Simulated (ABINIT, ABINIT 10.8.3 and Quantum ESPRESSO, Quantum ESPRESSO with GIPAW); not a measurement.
**NMR shieldings of LiCl in space group Fm-3m by two methods**

Wanted: shieldings of LiCl in space group Fm-3m from two unrelated programs, to see how far they agree.

Program: ABINIT 10.8.3 and Quantum ESPRESSO with GIPAW. Level of theory: DFT, plane-wave PAW; levels as the steps name them. Results are calculated unless marked as measured.

The database entry behind the starting cell differs from later determinations by our own check (0.1 to 0.3 % short, probably kX units), so it need not match the best structure at ambient conditions.

## 1. Set-up

The structure is cubic, space group Fm-3m (No. 225). The conventional cell has a = 5.130 Å, b = 5.130 Å, c = 5.130 Å, α = 90.00°, β = 90.00°, γ = 90.00°. Cl has 6 Li at 2.56 Å nearest. Nearest to Li lie 6 Cl at 2.56 Å. Farther neighbours and most contacts between anions are not listed.

## 2. GIPAW: ground state

GIPAW goes first: it uses the crystal's symmetry and gives all sites in one run, so it is the cheaper road.

A patched development version of Quantum ESPRESSO; PAW files made with ld1.x from the pslibrary 1.0.0 recipes.

scf.in reads:

```
&control
  calculation = 'scf'
  prefix = 'x'
  outdir = './tmp/'
  pseudo_dir = './'
/
&system
  ibrav = 0
  nat = 2
  ntyp = 2
  ecutwfc = 55
  ecutrho = 330
  nbnd = 7
/
&electrons
  conv_thr = 1.0d-10
  mixing_beta = 0.7
  electron_maxstep = 100
/
ATOMIC_SPECIES
  Cl 35.450 Cl.pbe-n-kjpaw_psl.1.0.0-gipaw.UPF
  Li 6.940 Li.pbe-sl-kjpaw_psl.1.0.0-gipaw.UPF
CELL_PARAMETERS angstrom
  0.00000000 2.56477000 2.56477000
  2.56477000 0.00000000 2.56477000
  2.56477000 2.56477000 0.00000000
ATOMIC_POSITIONS crystal
  Cl 0.50000000 0.50000000 0.50000000
  Li 0.00000000 0.00000000 0.00000000
K_POINTS automatic
  6 6 6 0 0 0
```

The run is started by

```sh
> mpirun -np 4 pw.x -nk 4 -in scf.in > scf.out
```

Numbers of over 12 decimals in the logs are rounded to 6 here.

Log:

```text
using ibrav=0 with symmetry is DISCOURAGED, use correct ibrav instead

     bravais-lattice index     =            0
     lattice parameter (alat)  =       6.8543  a.u.
     unit-cell volume          =     227.7046 (a.u.)^3
     number of atoms/cell      =            2
     number of atomic types    =            2
     number of electrons       =        10.00
     number of Kohn-Sham states=            7
     kinetic-energy cutoff     =      55.0000  Ry
     charge density cutoff     =     330.0000  Ry
     scf convergence threshold =      1.0E-10
     mixing beta               =       0.7000
     number of iterations used =            8  plain     mixing
     Exchange-correlation= SLA-PW-PBX-PBC
                           (   1   4   3   4   0   0   0)
[...]
Cl                7.00    35.45000     Cl( 1.00)
     Li                3.00     6.94000     Li( 1.00)

     48 Sym. Ops., with inversion, found
[...]
number of k points=    16
[...]
Dense  grid:    23049 G-vectors     FFT dimensions: (  40,  40,  40)

     Smooth grid:    12507 G-vectors     FFT dimensions: (  36,  36,  36)

     Check: negative core charge=   -0.000002

     Initial potential from superposition of free atoms

     starting charge       9.9954, renormalised to      10.0000
     Starting wfcs are    9 randomized atomic wfcs

     Self-consistent Calculation

     iteration #  1     ecut=    55.00 Ry     beta= 0.70
     Davidson diagonalization with overlap
     ethr =  1.00E-02,  avg # of iterations =  4.9

     Threshold (ethr) on eigenvalues was too large:
     Diagonalizing with lowered threshold

     Davidson diagonalization with overlap
     ethr =  2.47E-04,  avg # of iterations =  2.8

     total energy              =     -94.63507446 Ry
     estimated scf accuracy    <       0.02252040 Ry

     iteration #  2     ecut=    55.00 Ry     beta= 0.70
     Davidson diagonalization with overlap
     ethr =  2.25E-04,  avg # of iterations =  2.0

     total energy              =     -94.64135465 Ry
     estimated scf accuracy    <       0.00344870 Ry

     iteration #  3     ecut=    55.00 Ry     beta= 0.70
[...]
total energy              =     -94.64228125 Ry
     estimated scf accuracy    <       0.00010713 Ry

[...]
total energy              =     -94.64233193 Ry
[...]
iteration #  8     ecut=    55.00 Ry     beta= 0.70
     Davidson diagonalization with overlap
     ethr =  3.42E-11,  avg # of iterations =  2.2

     total energy              =     -94.64233193 Ry
     estimated scf accuracy    <          5.0E-10 Ry

     iteration #  9     ecut=    55.00 Ry     beta= 0.70
     Davidson diagonalization with overlap
     ethr =  4.96E-12,  avg # of iterations =  2.4

     The highest empty levels of an scf can be off by 1 eV or more

     End of self-consistent calculation
     [one-electron energies left out]

     highest occupied, lowest unoccupied level (ev):     1.6441    7.9730

!    total energy              =     -94.64233193 Ry
     total all-electron energy =      -938.310924 Ry
     estimated scf accuracy    <          1.0E-12 Ry

     The total energy is the sum of the following terms:
     one-electron contribution =     -10.68251819 Ry
     hartree contribution      =       8.09867894 Ry
     xc contribution           =     -14.54938249 Ry
     ewald contribution        =     -32.15486348 Ry
     one-center paw contrib.   =     -45.35424672 Ry

     convergence has been achieved in   9 iterations
[...]
JOB DONE.
```

The job ended after 3.4 s (4 MPI ranks of Arm Neoverse V2, shared host; peak memory 0.39 GiB).

## 3. GIPAW: response

nmr.in reads:

```
&inputgipaw
  job = 'nmr'
  prefix = 'x'
  tmp_dir = './tmp/'
  restart_mode = 'from_scratch'
  verbosity = 'low'
  q_gipaw = 0.01
  spline_ps = .true.
  conv_threshold = 1.0d-14
  use_nmr_macroscopic_shape = .false.
  pawproj(1) = .true.
  pawproj(2) = .true.
/
```

The run is started by

```sh
> mpirun -np 4 gipaw.x -in nmr.in > nmr.out
```

Log:

```text
[banner, memory and clock lines left out]
[a note of our patched build left out]

     Parallelizing q-star over 1 images

     IMPORTANT: XC functional enforced from input :
     Exchange-correlation= PBE
                           (   1   4   3   4   0   0   0)
     Any further DFT definition will be discarded
     Please, verify this is what you really want

     Check: negative core charge=   -0.000002
[...]
alpha_pv=     87.0157 eV

     spline_ps is .false., expect some extrapolation errors

     q-space interpolation up to    66.00 Rydberg

     GIPAW job: nmr
     NMR macroscopic correction: no
[...]
Computing the magnetic susceptibility     isolve=0    ethr=  0.1000E-13
     Starting from scratch
     k-point #    1 of    16      pool #  1    cpu time:       0.5
[...]
ATTENTION: ik=   5  ibnd=  7  eigenvalues differ too much!
        12.2865     12.0159
     ATTENTION: ik=   5  ibnd=  7  eigenvalues differ too much!
        12.2865     11.9278
     ATTENTION: ik=   5  ibnd=  7  eigenvalues differ too much!
        12.2865     12.0151
     ATTENTION: ik=   5  ibnd=  7  eigenvalues differ too much!
        12.2865     12.0151
     ATTENTION: ik=   5  ibnd=  7  eigenvalues differ too much!
        12.2865     12.0151
     ATTENTION: ik=   5  ibnd=  7  eigenvalues differ too much!
        12.2865     12.0151
[...]
ATTENTION: ik=   9  ibnd=  7  eigenvalues differ too much!
        12.1356     11.7556
     ATTENTION: ik=   9  ibnd=  7  eigenvalues differ too much!
        12.1356     11.7601
     ATTENTION: ik=   9  ibnd=  7  eigenvalues differ too much!
        12.1356     11.7601
     ATTENTION: ik=   9  ibnd=  7  eigenvalues differ too much!
        12.1356     11.7737
     ATTENTION: ik=   9  ibnd=  7  eigenvalues differ too much!
        12.1356     11.7370
     ATTENTION: ik=   9  ibnd=  7  eigenvalues differ too much!
        12.1356     11.7370
     ATTENTION: ik=   9  ibnd=  7  eigenvalues differ too much!
        12.1356     11.7737
[...]
End of magnetic susceptibility calculation

     f-sum rule (1st term):
            -9.4739         -0.0000         -0.0000
            -0.0000         -9.4739         -0.0000
            -0.0000         -0.0000         -9.4739

     f-sum rule (2nd term):
            -0.1293         -0.0000          0.0000
            -0.0000         -0.1293          0.0000
             0.0000          0.0000         -0.1293

     f-sum rule (should be    -9.5997):
            -9.6032         -0.0000         -0.0000
            -0.0000         -9.6032         -0.0000
            -0.0000         -0.0000         -9.6032

[... susceptibilities left out ...]
     Contributions to the NMR chemical shifts: -------------------------------

     Macroscopic shape contribution in ppm:                    0.00
             0.0000          0.0000          0.0000
             0.0000          0.0000          0.0000
             0.0000          0.0000          0.0000

     Core contribution in ppm:

     Atom  1  Cl  pos: (  0.707107  0.707107  0.707107)  core sigma:        1050.85
     Atom  2  Li  pos: (  0.000000  0.000000  0.000000)  core sigma:           0.00

     Bare contribution in ppm:

     Atom  1  Cl  pos: (  0.707107  0.707107  0.707107)  bare sigma:          79.58
[...]
Atom  2  Li  pos: (  0.000000  0.000000  0.000000)  bare sigma:          10.62
[...]
Diamagnetic contribution in ppm:

     Atom  1  Cl  pos: (  0.707107  0.707107  0.707107)  dia sigma:          -8.14
[...]
Atom  2  Li  pos: (  0.000000  0.000000  0.000000)  dia sigma:          71.50
[...]
Paramagnetic contribution in ppm:

     Atom  1  Cl  pos: (  0.707107  0.707107  0.707107)  para sigma:        -365.96
[...]
Atom  2  Li  pos: (  0.000000  0.000000  0.000000)  para sigma:          -1.41
[...]
Paramagnetic US occ-occ contribution in ppm:

     Atom  1  Cl  pos: (  0.707107  0.707107  0.707107)  para_oo sigma:          -0.45
[...]
Atom  2  Li  pos: (  0.000000  0.000000  0.000000)  para_oo sigma:          -0.00
[...]
Paramagnetic US L_R Q_R contribution in ppm:

     Atom  1  Cl  pos: (  0.707107  0.707107  0.707107)  para_lq sigma:         154.21
[...]
Atom  2  Li  pos: (  0.000000  0.000000  0.000000)  para_lq sigma:          -0.08
[...]
Total NMR chemical shifts in ppm: ---------------------------------------
     (adopting the Simpson convention for anisotropy and asymmetry)-----------

     Atom  1  Cl  pos: (  0.707107  0.707107  0.707107)  Total sigma:         910.10
[...]
Cl      1    anisotropy:     -0.00    eta:    0.0000
[...]
Atom  2  Li  pos: (  0.000000  0.000000  0.000000)  Total sigma:          80.62
[...]
Li      2    anisotropy:     -0.00    eta:    0.0000
[...]
```

Wall time 25 s (4 MPI ranks); peak memory 0.25 GiB; 98 s of CPU time.

(Part 1 of 2 ends here.)

[Banner, clock, file and dataset-listing lines were taken out of the logs.]

[Logs are printed without paths, hosts, clocks, repeated set-up lines and the standing remarks that a program may print on its own settings, such as how far it seeks lower states.]

[Hosts, paths, dates, database ids (printed as entryN), source tags and the programs' standing remarks are cut or masked in the printed files.]

[This study's Quantum ESPRESSO runs used a patched development version (8.0dev).]
